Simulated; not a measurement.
# The self-interstitial N_i (6-fold void) in AlN (P6_3mc) at charge +1, part 2 of 2

Aim: the structure, spin and electronic states of N_i (6-fold void) in AlN (P6_3mc) with charge +1. The model is a cell of 72 host atoms with 1 N put in.

Plane-wave PAW DFT, r2SCAN; relaxation and single points of a defect supercell at fixed charge in a uniform background.

So far. Step 2 (Geometry, r2SCAN): Among the atoms that came to bonding distance: N71–N73 1.28 Å (from 1.82).

## (3) Levels and charges at this geometry

Level of this step: plane-wave PAW DFT, r2SCAN; single point of a charged defect supercell on the structure relaxed with r2SCAN; PAW set soft_1.

The relaxed structure is kept and the sampling changed to a 2×2×2 shifted mesh. This run also reports how far each state near the gap is spread, and the spin density at the nuclei.

The sampling is now a 2×2×2 shifted mesh.

Input file qp1_M2.point/input.yaml:

```yaml
crystal:
  checkpoint: "../qp1_M2.relax.run"
  host: checkpoint
total_charge: 1
basis:
  ecutwfc: 500
  xc_grid: 2
hamiltonian:
  xc: r2scan
  pseudopotentials: { kind: paw, paw: { folder: soft_1 } }
kpoints:
  mp_grid: { grid: [2, 2, 2], shift: [0.5, 0.5, 0.5] }
magnetization:
  spin_polarized: true
  initial_magnetization: 2
  spin_locking: { lock_magnetization: hard }
scf:
  occupations: { method: fermi_dirac, width: 0.01 }
  max_iter: 80
output:
  forces: true
  eigenvalues: true
  charged_corrections:
    epsilon: [4.49, 4.49, 4.72]
    static_epsilon: [8.15, 8.15, 9.65]
    defect_position: [0.768304, 0.717485, 0.095]
  eigenstates: { localisation: true }
  populations: true
  efg: {}
checkpoint:
  read: "../qp1_M2.relax.run"
  write: "../qp1_M2.point.run"
  compress: false
  write_wavefunctions: false
  write_every: 100000
```

The run is started by

```console
$ dft run input.yaml --threads 4 --pin off --max-ram 15073MiB --backend cpu --events-out ev --progress --plain --runs-dir out
```

Numbers of over 12 decimals in the logs are rounded to 6 here.

Output:

```text
[...]
crystal.checkpoint: the structure is that of <dir>, a `relax` run, at its step 12: its result, under r2scan at a charge of 1 e; 73 atoms read, 0 with a starting moment; crystal.structure_sha256 for this input is
[...]
Crystal: 73 atoms, lattice volume = 748.907 Å³
Basis set: ecut = 500 eV, 18913 PW (Γ), exchange–correlation on 144×144×150 points (8 copies of the dense FFT grid, shifted against one another)
Bands: 220, of which v1, the nominal top of the filled ones, is band 146 counted from 1 (145 counted from 0)
Symmetry: 1 space group operations
[...]
k-points: 4 of 8 (time reversal used)
[...]
Stability of the state it starts from, as read at its close in the collinear treatment: not read, because the mixer in use, unlike msr1, does not test its closes by its own steps (another_mixer); its run was given moments
Starting moments: Σ|m| = 2 μB on 73 of 73 sites; this step starts from the density that it was given
[...]
SCF iter   8: F=-33814.299076 eV  HF=-33814.299076 eV  |F-HF|=2.18e-9  |Δ(HF+E_count)|=   5.12e-7  Δρ=2.06e-6 (↑1.91e-6 ↓2.06e-6)  dr2=6.96e-8  dr2_τ=1.29e-9  dr2_m=2.34e-9  M=2.000 μB ∫|m|=2.131 μB  ethr=3.42e-11  ⟨swp⟩=11.5  Hψ=8971  notcnv=0
SCF 1 converged in 8 iterations: F = -33814.299076 eV  dr2 = 6.96e-8
[...]
this state was not tested for a lower state beside it, because the mixer in use, unlike msr1, does not test its closes by its own steps (another_mixer; see scf.mixing.algorithm and scf.lower_state_search)
SCF converged after 8 iterations
Magnetization: 2.0000 μB (147.0000 up, 145.0000 down)
Absolute magnetization: 2.1333 μB (∫|ρ↑−ρ↓|, with the PAW one-centre terms)
[...]
Per-site moments (μB) at R_I (Å): [(4.0743994529715146e-5, 0.773514), (3.169887230322102e-5, 0.777116), (0.000377434, 0.770847), [... 70 left out ...]
Free energy (F): -33814.299076 eV
[...]
Internal energy: -33814.299076 eV  (E = F + TS)
E sigma→0 (E₀):  -33814.299076 eV
Fermi energy:    8.444859 (↑ 10.012283, ↓ 8.081698) eV
[...]
--- Forces (eV/Å), atoms counted from 1 ---
  atom   1  Al     0.03088976    -0.00746317    -0.02463823
  atom   2  Al    -0.02073053     0.02028333    -0.01826865
  [... 33 atoms left out ...]
  atom  36  N     -0.03921008     0.02848586     0.02300522
  [... 1 atom left out ...]
  atom  38  Al    -0.00466500    -0.00741392    -0.02924633
  [... 8 atoms left out ...]
  atom  47  N      0.03896333     0.00072369     0.02808392
  [... 12 atoms left out ...]
  atom  60  N     -0.02720737     0.03378170     0.03507612
  [... 1 atom left out ...]
  atom  62  Al    -0.03873185    -0.02439037    -0.01331750
  [... 2 atoms left out ...]
  atom  65  Al     0.04191054    -0.02672116     0.00093591
  [... 2 atoms left out ...]
  atom  68  N     -0.03347804     0.01538790     0.01427513
  [... 1 atom left out ...]
  atom  70  Al    -0.06153892     0.04292584    -0.04874073
  atom  71  N     -0.08480769    -0.02116598     0.12913671
  [... 1 atom left out ...]
  atom  73  N      0.10115970     0.01342671    -0.11263798
  max |Σ_I F_I| component: 2.37e-2 eV/Å
--- PAW observables at the nuclei: V_zz in 10²¹ V/m², potentials from the cell's mean, atoms counted from 1 ---
  [... 70 lines on atoms farther from the defect left out ...]
  atom  36  N  V_zz =    -0.087739   η = 0.2418   by run symmetry: allowed
            electrostatic potential = -516.762436 V   contact ρ = 1410.940761 e/Å³   contact ρ_s (e/Å³): all electrons -0.002376, valence -0.002954
  [... 2 lines on atoms farther from the defect left out ...]
  atom  38  Al V_zz =    +0.423537   η = 0.4776   by run symmetry: allowed
[...]
atom  47  N  V_zz =    -1.020367   η = 0.6809   by run symmetry: allowed
[...]
atom  60  N  V_zz =    -0.887848   η = 0.7610   by run symmetry: allowed
[...]
atom  62  Al V_zz =    +3.953791   η = 0.1381   by run symmetry: allowed
[...]
atom  65  Al V_zz =    +0.864241   η = 0.4791   by run symmetry: allowed
[...]
atom  68  N  V_zz =    -0.880507   η = 0.7264   by run symmetry: allowed
[...]
atom  70  Al V_zz =    +3.857250   η = 0.1419   by run symmetry: allowed
[...]
atom  71  N  V_zz =    -3.383415   η = 0.5010   by run symmetry: allowed
[...]
atom  73  N  V_zz =    -3.130042   η = 0.6142   by run symmetry: allowed
[...]
F Makov-Payne    = n/a  (the rows are of the electrons' constant alone; dft place-levels tells what screens the charge)
[...]
--- Band table (eV; the first three rows and the last of 8) ---
[...]
[... further k-points left out ...]
--- Löwdin populations: 73 sites ---
  site symbol       q [e]    m [muB]
     0     Al      1.8586    -0.0001
     1     Al      1.8503    -0.0000
  [... 33 atoms left out ...]
    35      N      6.0593    -0.0004
  [... 1 atom left out ...]
    37     Al      1.8376    -0.0021
  [... 8 atoms left out ...]
    46      N      6.0634     0.0364
  [... 12 atoms left out ...]
    59      N      6.0630     0.0335
  [... 1 atom left out ...]
    61     Al      1.8333    -0.0015
  [... 2 atoms left out ...]
    64     Al      1.8480    -0.0011
  [... 2 atoms left out ...]
    67      N      6.0634     0.0336
  [... 1 atom left out ...]
    69     Al      1.8336    -0.0012
    70      N      5.3328     0.8848
  [... 1 atom left out ...]
    72      N      5.3684     0.8232
  spilling = 0.008375 (of n_electrons = 292.000000)
```

Wall time 3 min (4 threads of Arm Neoverse V1, shared host); peak memory 4.5 GiB; 12 min of CPU time.

Reading the cycles: dr2 is the Hartree energy of the density residual (eV), the measure of convergence; HF is the Harris–Foulkes estimate of the energy, which meets the free energy F at convergence.

Under r2SCAN at a 2×2×2 shifted mesh the largest force component on this structure is 0.13 eV/Å, so it isn't at rest in these settings.

States next to the filling edge at the first k-point, on the run's own zero (eigenstates.tsv). The participation number counts the atoms that a state is spread over, of 73; bands count from 0.

```tsv
spin	band	energy (eV)	occupation	participation	largest share on	share
down	139	6.442	1.00	38.5	N3	0.05
down	140	6.455	1.00	38.1	N11	0.05
down	141	6.627	1.00	39.7	N24	0.05
down	142	6.639	1.00	38.4	N11	0.05
down	143	6.683	1.00	36.1	N48	0.05
down	144	6.797	1.00	41.9	N32	0.04
down	145	9.452	0.00	3.9	N71	0.36
down	146	9.537	0.00	3.9	N71	0.37
down	147	12.708	0.00	38.1	Al22	0.06
down	148	12.974	0.00	57.0	Al22	0.04
down	149	13.100	0.00	63.2	Al62	0.03
up	141	6.589	1.00	41.7	N32	0.05
up	142	6.628	1.00	38.3	N11	0.05
up	143	6.672	1.00	35.9	N48	0.05
up	144	6.784	1.00	41.0	N32	0.04
up	145	7.396	1.00	5.1	N71	0.36
up	146	7.549	1.00	5.3	N73	0.33
up	147	12.688	0.00	38.1	Al22	0.06
up	148	12.948	0.00	55.0	Al22	0.04
up	149	13.082	0.00	64.1	Al49	0.03
up	150	13.129	0.00	48.1	Al62	0.07
up	151	13.268	0.00	63.5	Al70	0.03
```

Under r2SCAN at the first k-point of a 2×2×2 shifted mesh, the highest filled state is spin up, spread over 5 of 73 atoms, and the lowest empty one, 1.90 eV above it, is spin down, spread over 4 of 73 atoms.

Löwdin populations of the atoms near the centre, and their excess over far atoms of the same element, which can also hold differences between inequivalent host sites (the log counts sites from 0):

```tsv
atom	distance from the centre (Å)	electrons	excess
N73	1.21	5.368	-0.697
Al65	1.82	1.848	-0.004
Al70	1.92	1.834	-0.019
Al62	1.92	1.833	-0.019
N68	1.92	6.063	-0.002
N60	1.92	6.063	-0.002
N71	2.41	5.333	-0.732
N36	2.81	6.059	-0.006
```

The largest moments in the atoms' spheres: N71 0.39, N73 0.37, N47 0.03, N39 0.03, N23 0.03, N7 0.03 μB.

Isotropic hyperfine couplings from the contact spin densities (Fermi contact term with core polarisation, no dipolar part), the largest:

```tsv
atom	isotope	distance from the centre (Å)	contact spin density (e/Å³)	A (MHz)
Al22	27Al	3.12	0.273	23.6
Al70	27Al	1.92	0.268	23.2
Al62	27Al	1.92	0.263	22.7
Al69	27Al	3.93	0.241	20.8
N71	14N	2.41	0.695	16.6
N73	14N	1.21	0.683	16.3
Al30	27Al	4.18	0.0864	7.5
Al46	27Al	4.18	0.0839	7.2
N47	14N	2.82	0.142	3.4
N23	14N	4.28	0.141	3.4
```

From the caveats of place-levels on the r2SCAN run of this state at a 2×2×2 shifted mesh, each cut to its opening words:

- charge +1 (2 μB): flagged: stability check not made

## (4) Summary of results

```
charge                                                                 : +1
total moment                                                           : 2.00 μB, locked in the input
energy gained in the first finished relaxation of this state as set up : 7.33 eV, from the start as set up
largest displacement from the places given at the start                : 1.21 Å
neighbours of N73                                                      : N 1.28, Al 1.87, Al 1.87, Al 2.54, Al 2.72, N 2.74, N 2.74, Al 2.74, N 2.77, N 2.77 Å
correction by place-levels, image charge and alignment (r2SCAN)        : 0.39 eV
highest filled state at the first k-point                              : spin up, spread over 5 of 73 atoms
lowest empty state at the first k-point                                : 1.90 eV above it, spin down, spread over 4 of 73 atoms
largest contact hyperfine coupling                                     : 24 MHz (27Al, Al22)
```

In words: At charge +1 the cell relaxes by 7.33 eV from its start (a figure that depends in part on that start) in its first finished relaxation; after the last one (r2SCAN) atoms stand up to 1.21 Å from the places given at the start; at the first k-point the highest filled state is spread over 5 of 73 atoms and the lowest empty one lies 1.90 eV above it. place-levels (r2SCAN) holds charge +1 at 2 μB (lowest) and 0 μB (0.88 eV over the lowest), and puts (+1/0) at 1.60 eV above the valence top, with a gap of 4.88 eV. The energy fell by 7.325 eV from the randomly displaced start; against the sites as typed, N73 ends farthest off, by 1.21 Å, once the mean shift is taken out. N73 ends 1.21 Å from where it was put, so the defect's name tells the start alone. Against a neutral run at the same places, place-levels reads the difference in charge as narrow (0.82 Å where it is widest against the cell, wide from 1.40 Å); the carrier so read can be that of either run. What this leaves open: r2SCAN makes the gap too small and tends to spread out bound carriers; force components of up to 0.13 eV/Å remain in a run at the final settings.

[Logs are printed without paths, hosts, clocks, repeated set-up lines and the standing remarks that a program may print on its own settings, such as how far it seeks lower states.]

[Hosts, paths, dates, database ids (printed as entryN), source tags and the programs' standing remarks are cut or masked in the printed files.]

[A defect's name tells the site on which it was built; relaxed atoms can leave that site.]

[For some hosts the program warned that the k-mesh of the response run may be too coarse for force constants and the static dielectric constant; such warnings are not shown here.]
